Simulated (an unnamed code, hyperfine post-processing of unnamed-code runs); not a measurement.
# A contact shift by hand: 31P in LiMnPO4

A spin-polarised calculation (DFT, PBEsol+U, plane-wave PAW, default files (PAW set soft_2), collinear spin, scalar-relativistic; the unnamed code) with all Mn moments parallel (S = 2.5 each) puts a spin density ρ↑ − ρ↓ of 0.4945 e/Å³, counted along the moments, at one P nucleus (6 Mn through links of 129 to 133° (6)). Take g = 2, spin-only moments and Θ = 0 K (a pure Curie law); γ/2π of 31P is 17.2515 MHz/T.

**Task.** Find the contact field, the hyperfine constant and the contact shift at 340 K and 360 K, supposing that the crystal is a paramagnet with these local moments at both.

1. A spin density ρ_s carries a moment density μB ρ_s, and the contact field is B_c = (2μ₀/3) μB ρ_s. For 1 e/Å³ that is 7.769 T, so B_c = 3.842 T.

2. With H = A S·I summed over the ions, A = γB_c/(2πS) = 17.2515 × 3.842 / 2.5 = 26.5 MHz.

3. In a field B0 the paramagnet reaches only a fraction of saturation, M/M_sat = g μB (S + 1) B0 / [3 k_B (T − Θ)]. At 340 K this is 4.6098e-03 per tesla, or 1.08 % at 2.35 T.

4. The shift is that fraction of B_c over B0, so B0 drops out: δ = 3.842 × 4.6098e-03 × 10⁶ = 17700 ppm at 340 K.

5. At 360 K it scales by (340 − Θ)/(360 − Θ) = 0.944, to 16700 ppm.

6. The sign says that the spin at the nucleus is parallel to the Mn moments, as where half-filled orbitals delocalise onto the site. Over this level and the 2 others of the session's ladder with the same moment and an open gap (any hybrids aside), the field runs from 3.42 to 3.95 T. Spin flips in this cell gave a rough Θ of -84 K, not relied on, which would scale the first shift by 0.80. Orbital and pseudocontact parts are not included.

Run time: 64 s on 4 threads of Arm Neoverse V1, shared host (unnamed code, SCF and fields at the nuclei, PBEsol+U, spin-polarised, LiMnPO4, 28 atoms, k-mesh 4×4×3, cutoff 420 eV).

[Hosts, paths, dates, database ids (printed as entryN), source tags and the programs' standing remarks are cut or masked in the printed files.]
